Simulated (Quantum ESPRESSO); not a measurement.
## How the form of the Hubbard term moves the magnetism of BaVO3

One start of BaVO3 is run at each rung of the form of the Hubbard term.

Main program and level: Quantum ESPRESSO 7.5; PBE with U = 1.92 eV on V d (atomic projectors); plane waves with GBRV 1.5 PBE potentials, no spin-orbit coupling (settings of the first rung).

## (1) Set-up

Symmetry: Pm-3m, No. 221, cubic system. Conventional cell: a = 3.982 Å, b = 3.982 Å, c = 3.982 Å, α = 90.00°, β = 90.00°, γ = 90.00°. Nearest to Ba lie 12 O at 2.82 Å. V has 6 O at 1.99 Å nearest. Nearest to O lie 2 V at 1.99 Å and 4 Ba at 2.82 Å. Farther neighbours and most contacts between anions are not listed.

The cell comes from Materials Project 2023-11-01, a database of computed structures, and need not be the stable phase.

## (2) Rung 1, start ferro +

File pw.in:

```
&CONTROL
  calculation = 'scf'
  prefix = 'pwscf'
  outdir = './tmp'
  pseudo_dir = './pseudo'
  disk_io = 'nowf'
/
&SYSTEM
  ibrav = 0
  nat = 5
  ntyp = 3
  ecutwfc = 40
  ecutrho = 280
  nbnd = 31
  occupations = 'smearing'
  smearing = 'fd'
  degauss = 0.00999582
  nspin = 2
  starting_magnetization(1) = 0
  starting_magnetization(2) = 0.1538
  starting_magnetization(3) = 0
/
&ELECTRONS
  conv_thr = 1d-08
  electron_maxstep = 150
  mixing_beta = 0.3
/
ATOMIC_SPECIES
Ba    137.3270 ba_pbe_v1.uspp.F.UPF
V      50.9415 v_pbe_v1.4.uspp.F.UPF
O      15.9990 o_pbe_v1.2.uspp.F.UPF
CELL_PARAMETERS bohr
   7.5258059454    0.0000000000    0.0000000000
   0.0000000000    7.5258059454    0.0000000000
   0.0000000000    0.0000000000    7.5258059454
ATOMIC_POSITIONS crystal
Ba      0.0000000000    0.0000000000    0.0000000000
V       0.5000000000    0.5000000000    0.5000000000
O       0.5000000000    0.0000000000    0.5000000000
O       0.0000000000    0.5000000000    0.5000000000
O       0.5000000000    0.5000000000    0.0000000000
K_POINTS automatic
6 6 6 0 0 0
HUBBARD {atomic}
U V-3d 1.9200
```

The run is started by

```bash
OMP_NUM_THREADS=1 mpirun -n 2 pw.x -nk 2 -in pw.in > pw.out
```

Log:

```text
Program PWSCF v.7.5 starts

     Message from routine setup:
     using ibrav=0 with symmetry is DISCOURAGED, use correct ibrav instead

     K-points division:     npool     =       2
     Subspace diagonalization in iterative solution of the eigenvalue problem:

     bravais-lattice index     =            0
     lattice parameter (alat)  =       7.5258  a.u.
     unit-cell volume          =     426.2448 (a.u.)^3
     number of atoms/cell      =            5
     number of atomic types    =            3
     number of electrons       =        41.00
     number of Kohn-Sham states=           31
     kinetic-energy cutoff     =      40.0000  Ry
     charge density cutoff     =     280.0000  Ry
     scf convergence threshold =      1.0E-08
     mixing beta               =       0.3000
     number of iterations used =            8  plain     mixing
     Exchange-correlation= SLA  PW   PBE  PBE
                           (   1   4   3   4   0   0   0)
     Hubbard projectors: atomic
     Hubbard parameters of DFT+U (Dudarev formulation) in eV:
     U(V-3d) =  1.9200

     Internal variables: lda_plus_u =T, lda_plus_u_kind = 0

     Internal variables: orbital_resolved =F, hub_pot_fix =F, apply_U = F

     celldm(1)=   7.525806  celldm(2)=   0.000000  celldm(3)=   0.000000
     celldm(4)=   0.000000  celldm(5)=   0.000000  celldm(6)=   0.000000

     crystal axes: (cart. coord. in units of alat)
               a(1) = (   1.000000   0.000000   0.000000 )
               a(2) = (   0.000000   1.000000   0.000000 )
               a(3) = (   0.000000   0.000000   1.000000 )

     reciprocal axes: (cart. coord. in units 2 pi/alat)
               b(1) = (  1.000000  0.000000  0.000000 )
               b(2) = (  0.000000  1.000000  0.000000 )
               b(3) = (  0.000000  0.000000  1.000000 )

     PseudoPot. # 1 for Ba read from file:
     ba_pbe_v1.uspp.F.UPF
     Pseudo is Ultrasoft + core correction, Zval = 10.0

     PseudoPot. # 2 for V  read from file:
     v_pbe_v1.4.uspp.F.UPF
     Pseudo is Ultrasoft + core correction, Zval = 13.0

     PseudoPot. # 3 for O  read from file:
     o_pbe_v1.2.uspp.F.UPF
     Pseudo is Ultrasoft + core correction, Zval =  6.0

     atomic species   valence    mass     pseudopotential
     Ba               10.00   137.32700     Ba( 1.00)
     V                13.00    50.94150     V ( 1.00)
     O                 6.00    15.99900     O ( 1.00)

     Starting magnetic structure
     atomic species   magnetization
     Ba              0.000
     V               0.154
     O               0.000

     48 Sym. Ops., with inversion, found

   Cartesian axes

     site n.     atom                  positions (alat units)
         1        Ba     tau(   1) = (   0.0000000   0.0000000   0.0000000  )
         2        V      tau(   2) = (   0.5000000   0.5000000   0.5000000  )
         3        O      tau(   3) = (   0.5000000   0.0000000   0.5000000  )
         4        O      tau(   4) = (   0.0000000   0.5000000   0.5000000  )
         5        O      tau(   5) = (   0.5000000   0.5000000   0.0000000  )

     number of k points=    20  Fermi-Dirac smearing, width (Ry)=  0.0100
                       cart. coord. in units 2pi/alat
        k(    1) = (   0.0000000   0.0000000   0.0000000), wk =   0.0046296
        k(    2) = (   0.0000000   0.0000000   0.1666667), wk =   0.0277778
        k(    3) = (   0.0000000   0.0000000   0.3333333), wk =   0.0277778
        k(    4) = (   0.0000000   0.0000000  -0.5000000), wk =   0.0138889
        k(    5) = (   0.0000000   0.1666667   0.1666667), wk =   0.0555556
        [... 15 further k-points ...]

     Dense  grid:    33641 G-vectors     FFT dimensions: (  45,  45,  45)

     Smooth grid:    14531 G-vectors     FFT dimensions: (  32,  32,  32)

     Check: negative core charge=   -0.000003
     Generating pointlists ...
     new r_m :   0.2917 (alat units)  2.1951 (a.u.) for type    1
     new r_m :   0.2063 (alat units)  1.5522 (a.u.) for type    2
     new r_m :   0.2063 (alat units)  1.5522 (a.u.) for type    3

     Initial potential from superposition of free atoms

     starting charge      40.9838, renormalised to      41.0000

     negative rho (up, down):  4.662E-02 4.674E-02

     STARTING HUBBARD OCCUPATIONS:

     =================== HUBBARD OCCUPATIONS ===================
     ------------------------ ATOM    2 ------------------------
     Tr[ns(  2)] (up, down, total) =   3.00000  0.00000  3.00000
     Atomic magnetic moment for atom   2 =   3.00000
     [... lines left out ...]
     Number of occupied Hubbard levels =    3.0000

     Atomic wfc used for Hubbard projectors are NOT orthogonalized

     Starting wfcs are   35 randomized atomic wfcs

     Self-consistent Calculation

     iteration #  1     ecut=    40.00 Ry     beta= 0.30
     Davidson diagonalization with overlap
     ethr =  1.00E-02,  avg # of iterations =  3.2

     =================== HUBBARD OCCUPATIONS ===================
     ------------------------ ATOM    2 ------------------------
     Tr[ns(  2)] (up, down, total) =   2.07151  0.93450  3.00601
     Atomic magnetic moment for atom   2 =   1.13702
     [... lines left out ...]
     Number of occupied Hubbard levels =    3.0060

     negative rho (up, down):  4.566E-02 4.583E-02

     total energy              =    -312.12127192 Ry
     estimated scf accuracy    <       2.10672650 Ry

     total magnetization       =     1.00 Bohr mag/cell
     absolute magnetization    =     1.27 Bohr mag/cell

     iteration #  2     ecut=    40.00 Ry     beta= 0.30
     Davidson diagonalization with overlap
     ethr =  5.14E-03,  avg # of iterations =  2.0

     negative rho (up, down):  4.513E-02 4.537E-02

     total energy              =    -312.44154468 Ry
     estimated scf accuracy    <       0.90119677 Ry

     total magnetization       =     1.04 Bohr mag/cell
     absolute magnetization    =     1.90 Bohr mag/cell

     [... further iterations left out ...]

     iteration # 11     ecut=    40.00 Ry     beta= 0.30
     Davidson diagonalization with overlap
     ethr =  8.54E-09,  avg # of iterations =  1.5

     negative rho (up, down):  4.281E-02 4.514E-02

     total energy              =    -312.62972926 Ry
     estimated scf accuracy    <       0.00000016 Ry

     total magnetization       =     1.00 Bohr mag/cell
     absolute magnetization    =     1.52 Bohr mag/cell

     iteration # 12     ecut=    40.00 Ry     beta= 0.30
     Davidson diagonalization with overlap
     ethr =  3.84E-10,  avg # of iterations =  1.9

     negative rho (up, down):  4.281E-02 4.514E-02

     Magnetic moment per site  (integrated on atomic sphere of radius R)
     atom   1 (R=0.292)  charge=  6.8448  magn= -0.0026
     atom   2 (R=0.206)  charge=  9.6909  magn=  0.9600
     atom   3 (R=0.206)  charge=  5.4521  magn= -0.0769
     atom   4 (R=0.206)  charge=  5.4521  magn= -0.0769
     atom   5 (R=0.206)  charge=  5.4521  magn= -0.0769

     End of self-consistent calculation

     =================== HUBBARD OCCUPATIONS ===================
     ------------------------ ATOM    2 ------------------------
     Tr[ns(  2)] (up, down, total) =   2.83483  1.60416  4.43899
     Atomic magnetic moment for atom   2 =   1.23067
     [... lines left out ...]
     Number of occupied Hubbard levels =    4.4390

     [... lines left out ...]
     the Fermi energy is    11.9456 ev

!    total energy              =    -312.62972932 Ry
     estimated scf accuracy    <          8.8E-10 Ry
     smearing contrib. (-TS)   =      -0.00741055 Ry
     internal energy E=F+TS    =    -312.62231877 Ry

     The total energy is F=E-TS. E is the sum of the following terms:
     one-electron contribution =     -94.82366822 Ry
     hartree contribution      =      71.82091507 Ry
     xc contribution           =     -69.39048013 Ry
     ewald contribution        =    -220.38745550 Ry
     Hubbard energy            =       0.15837001 Ry

     total magnetization       =     1.00 Bohr mag/cell
     absolute magnetization    =     1.52 Bohr mag/cell

     convergence has been achieved in  12 iterations

=------------------------------------------------------------------------------=
   JOB DONE.
=------------------------------------------------------------------------------=
```

It took 25 s on 2 MPI ranks of Arm Neoverse V1, shared host; peak memory 0.27 GiB; 50 s of CPU time.

Spin moment in the atom's sphere by atom:

| atom | spin moment in the atom's sphere (μB) |
| --- | --- |
| Ba1 | -0.003 |
| V2 | 0.960 |
| O3 | -0.077 |
| O4 | -0.077 |
| O5 | -0.077 |

Read from the output:

* magnetization: 0.998 μB
* final state: ferromagnetic

## (3) Rung 2, start ferro +

pw.in, as its differences from that of step 2:

```diff
@@ -43,3 +43,3 @@
 6 6 6 0 0 0
-HUBBARD {atomic}
+HUBBARD {norm-atomic}
 U V-3d 1.9200
```

Log:

```text
     [... lines left out ...]
Program PWSCF v.7.5 starts
     [... lines left out ...]
     number of atoms/cell      =            5
     [... lines left out ...]
     number of electrons       =        41.00
     number of Kohn-Sham states=           31
     kinetic-energy cutoff     =      40.0000  Ry
     charge density cutoff     =     280.0000  Ry
     scf convergence threshold =      1.0E-08
     [... lines left out ...]
     48 Sym. Ops., with inversion, found
     [... lines left out ...]
     number of k points=    20  Fermi-Dirac smearing, width (Ry)=  0.0100
     [... lines left out ...]
     iteration # 12     ecut=    40.00 Ry     beta= 0.30
     [... lines left out ...]
     Magnetic moment per site  (integrated on atomic sphere of radius R)
     atom   1 (R=0.292)  charge=  6.8448  magn= -0.0026
     atom   2 (R=0.206)  charge=  9.6912  magn=  0.9621
     atom   3 (R=0.206)  charge=  5.4521  magn= -0.0777
     atom   4 (R=0.206)  charge=  5.4521  magn= -0.0777
     atom   5 (R=0.206)  charge=  5.4521  magn= -0.0777
     [... lines left out ...]
     Tr[ns(  2)] (up, down, total) =   2.85567  1.60164  4.45731
     [... lines left out ...]
     the Fermi energy is    11.9402 ev
!    total energy              =    -312.63013599 Ry
     estimated scf accuracy    <          5.6E-10 Ry
     smearing contrib. (-TS)   =      -0.00735550 Ry
     [... lines left out ...]
     total magnetization       =     1.00 Bohr mag/cell
     absolute magnetization    =     1.52 Bohr mag/cell
     convergence has been achieved in  12 iterations
```

Run time: 25 s. Hardware: 2 MPI ranks; peak memory 0.38 GiB; 50 s of CPU time.

Spin moment in the atom's sphere by atom:

| atom | spin moment in the atom's sphere (μB) |
| --- | --- |
| Ba1 | -0.003 |
| V2 | 0.962 |
| O3 | -0.078 |
| O4 | -0.078 |
| O5 | -0.078 |

This step gave:

* magnetization: 0.999 μB
* final state: ferromagnetic

## (4) Rung 3, start ferro +

pw.in, as its differences from that of step 3:

```diff
@@ -43,3 +43,3 @@
 6 6 6 0 0 0
-HUBBARD {norm-atomic}
+HUBBARD {ortho-atomic}
 U V-3d 1.9200
```

Log:

```text
     [... lines left out ...]
Program PWSCF v.7.5 starts
     [... lines left out ...]
     number of atoms/cell      =            5
     [... lines left out ...]
     number of electrons       =        41.00
     number of Kohn-Sham states=           31
     kinetic-energy cutoff     =      40.0000  Ry
     charge density cutoff     =     280.0000  Ry
     scf convergence threshold =      1.0E-08
     [... lines left out ...]
     48 Sym. Ops., with inversion, found
     [... lines left out ...]
     number of k points=    20  Fermi-Dirac smearing, width (Ry)=  0.0100
     [... lines left out ...]
     iteration # 12     ecut=    40.00 Ry     beta= 0.30
     [... lines left out ...]
     Magnetic moment per site  (integrated on atomic sphere of radius R)
     atom   1 (R=0.292)  charge=  6.8452  magn= -0.0033
     atom   2 (R=0.206)  charge=  9.6768  magn=  0.9529
     atom   3 (R=0.206)  charge=  5.4557  magn= -0.0718
     atom   4 (R=0.206)  charge=  5.4557  magn= -0.0718
     atom   5 (R=0.206)  charge=  5.4557  magn= -0.0718
     [... lines left out ...]
     Tr[ns(  2)] (up, down, total) =   2.25495  1.00089  3.25584
     [... lines left out ...]
     the Fermi energy is    11.9363 ev
!    total energy              =    -312.64994526 Ry
     estimated scf accuracy    <          3.6E-09 Ry
     smearing contrib. (-TS)   =      -0.00752875 Ry
     [... lines left out ...]
     total magnetization       =     1.00 Bohr mag/cell
     absolute magnetization    =     1.48 Bohr mag/cell
     convergence has been achieved in  12 iterations
```

The job ended after 25 s (2 MPI ranks; peak memory 0.39 GiB; 49 s of CPU time).

Read from the output:

| Quantity | Value |
| --- | --- |
| magnetization | 0.999 μB |
| final state | ferromagnetic |
| largest moment | 0.9529 μB |

## (5) Rung 4, start ferro +

pw.in, as its differences from that of step 4:

```diff
@@ -43,3 +43,4 @@
 6 6 6 0 0 0
-HUBBARD {ortho-atomic}
-U V-3d 1.9200
+HUBBARD {atomic}
+U V-3d 2.8200
+J0 V-3d 0.9000
```

Log:

```text
     [... lines left out ...]
Program PWSCF v.7.5 starts
     [... lines left out ...]
     number of atoms/cell      =            5
     [... lines left out ...]
     number of electrons       =        41.00
     number of Kohn-Sham states=           31
     kinetic-energy cutoff     =      40.0000  Ry
     charge density cutoff     =     280.0000  Ry
     scf convergence threshold =      1.0E-08
     [... lines left out ...]
     48 Sym. Ops., with inversion, found
     [... lines left out ...]
     number of k points=    20  Fermi-Dirac smearing, width (Ry)=  0.0100
     [... lines left out ...]
     iteration # 14     ecut=    40.00 Ry     beta= 0.30
     [... lines left out ...]
     Magnetic moment per site  (integrated on atomic sphere of radius R)
     atom   1 (R=0.292)  charge=  6.8453  magn= -0.0042
     atom   2 (R=0.206)  charge=  9.6689  magn=  1.0449
     atom   3 (R=0.206)  charge=  5.4600  magn= -0.1103
     atom   4 (R=0.206)  charge=  5.4600  magn= -0.1103
     atom   5 (R=0.206)  charge=  5.4600  magn= -0.1103
     [... lines left out ...]
     Tr[ns(  2)] (up, down, total) =   2.86474  1.49579  4.36052
     [... lines left out ...]
     the Fermi energy is    11.8481 ev
!    total energy              =    -312.57390192 Ry
     estimated scf accuracy    <          3.1E-10 Ry
     smearing contrib. (-TS)   =      -0.00749679 Ry
     [... lines left out ...]
     total magnetization       =     1.00 Bohr mag/cell
     absolute magnetization    =     1.74 Bohr mag/cell
     convergence has been achieved in  14 iterations
```

Run time: 28 s. Hardware: 2 MPI ranks; peak memory 0.42 GiB.

This step gave:

| Quantity | Value |
| --- | --- |
| magnetization | 1 μB |
| final state | ferromagnetic |
| largest moment | 1.045 μB |

## (6) Rung 5, start ferro +

pw.in, as its differences from that of step 5:

```diff
@@ -45,2 +45,2 @@
 U V-3d 2.8200
-J0 V-3d 0.9000
+J V-3d 0.9000
```

Log:

```text
     [... lines left out ...]
Program PWSCF v.7.5 starts
     [... lines left out ...]
     number of atoms/cell      =            5
     [... lines left out ...]
     number of electrons       =        41.00
     number of Kohn-Sham states=           31
     kinetic-energy cutoff     =      40.0000  Ry
     charge density cutoff     =     280.0000  Ry
     scf convergence threshold =      1.0E-08
     [... lines left out ...]
     48 Sym. Ops., with inversion, found
     [... lines left out ...]
     number of k points=    20  Fermi-Dirac smearing, width (Ry)=  0.0100
     [... lines left out ...]
     iteration # 12     ecut=    40.00 Ry     beta= 0.30
     [... lines left out ...]
     Magnetic moment per site  (integrated on atomic sphere of radius R)
     atom   1 (R=0.292)  charge=  6.8447  magn= -0.0037
     atom   2 (R=0.206)  charge=  9.6922  magn=  0.9682
     atom   3 (R=0.206)  charge=  5.4523  magn= -0.0804
     atom   4 (R=0.206)  charge=  5.4523  magn= -0.0804
     atom   5 (R=0.206)  charge=  5.4523  magn= -0.0804
     [... lines left out ...]
     Tr[ns(  2)] (up, down, total) =   2.84451  1.59117  4.43567
     [... lines left out ...]
     the Fermi energy is    11.8709 ev
!    total energy              =    -312.63431744 Ry
     estimated scf accuracy    <          3.1E-09 Ry
     smearing contrib. (-TS)   =      -0.00730044 Ry
     [... lines left out ...]
     total magnetization       =     1.00 Bohr mag/cell
     absolute magnetization    =     1.55 Bohr mag/cell
     convergence has been achieved in  12 iterations
```

It took 25 s on 2 MPI ranks; peak memory 0.34 GiB.

Read from the output:

```
magnetization  : 1 μB
final state    : ferromagnetic
largest moment : 0.9682 μB
```

## (7) The rungs together

Ladder, by row:

| rung | U | state from the first start | moment, first (μB) | CPU time (s) |
| --- | --- | --- | --- | --- |
| 1 | V d U 1.92 Dudarev atomic | ferromagnetic | 0.96 | 49.88 |
| 2 | V d U 1.92 Dudarev norm-atomic | ferromagnetic | 0.9621 | 50.31 |
| 3 | V d U 1.92 Dudarev ortho-atomic | ferromagnetic | 0.9529 | 49.42 |
| 4 | V d U 2.82 J 0.9 with J0 atomic | ferromagnetic | 1.045 | 56.18 |
| 5 | V d U 2.82 J 0.9 Liechtenstein atomic | ferromagnetic | 0.9682 | 48.92 |

## (8) Results

```json
{
  "range of the largest moment, first start": "0.953 to 1.04 μB",
  "range of CPU time": "49 s to 56 s"
}
```

**Reading.** At one U the projectors alone (rungs 1, 2 and 3) move the moment of the first start from 0.9529 to 0.9621 μB. The last rungs raise U by J and add J in two forms, which give 1.04 and 0.968 μB. Energies are free energies at an electronic temperature of 1580 K, which lowers moments and differences where the moments are itinerant. The smearing term is large for its width, so states at the Fermi level are partly filled: at this level the cell is a metal or has a gap of a few widths at most. Degenerate orbitals of a corrected shell are partly filled. Whether a state of lower symmetry lies under this one was not tested; under a U it often does.

[Logs and program files are shortened in this print: banners, set-up blocks, solver, clock and traceback lines can be left out without a mark of their own.]

[Logs are printed without paths, hosts, clocks, repeated set-up lines and the standing remarks that a program may print on its own settings, such as how far it seeks lower states.]

[Hosts, paths, dates, database ids (printed as entryN), source tags and the programs' standing remarks are cut or masked in the printed files.]

[Where a cell is said to come from a database of computed structures, the database is the Materials Project.]
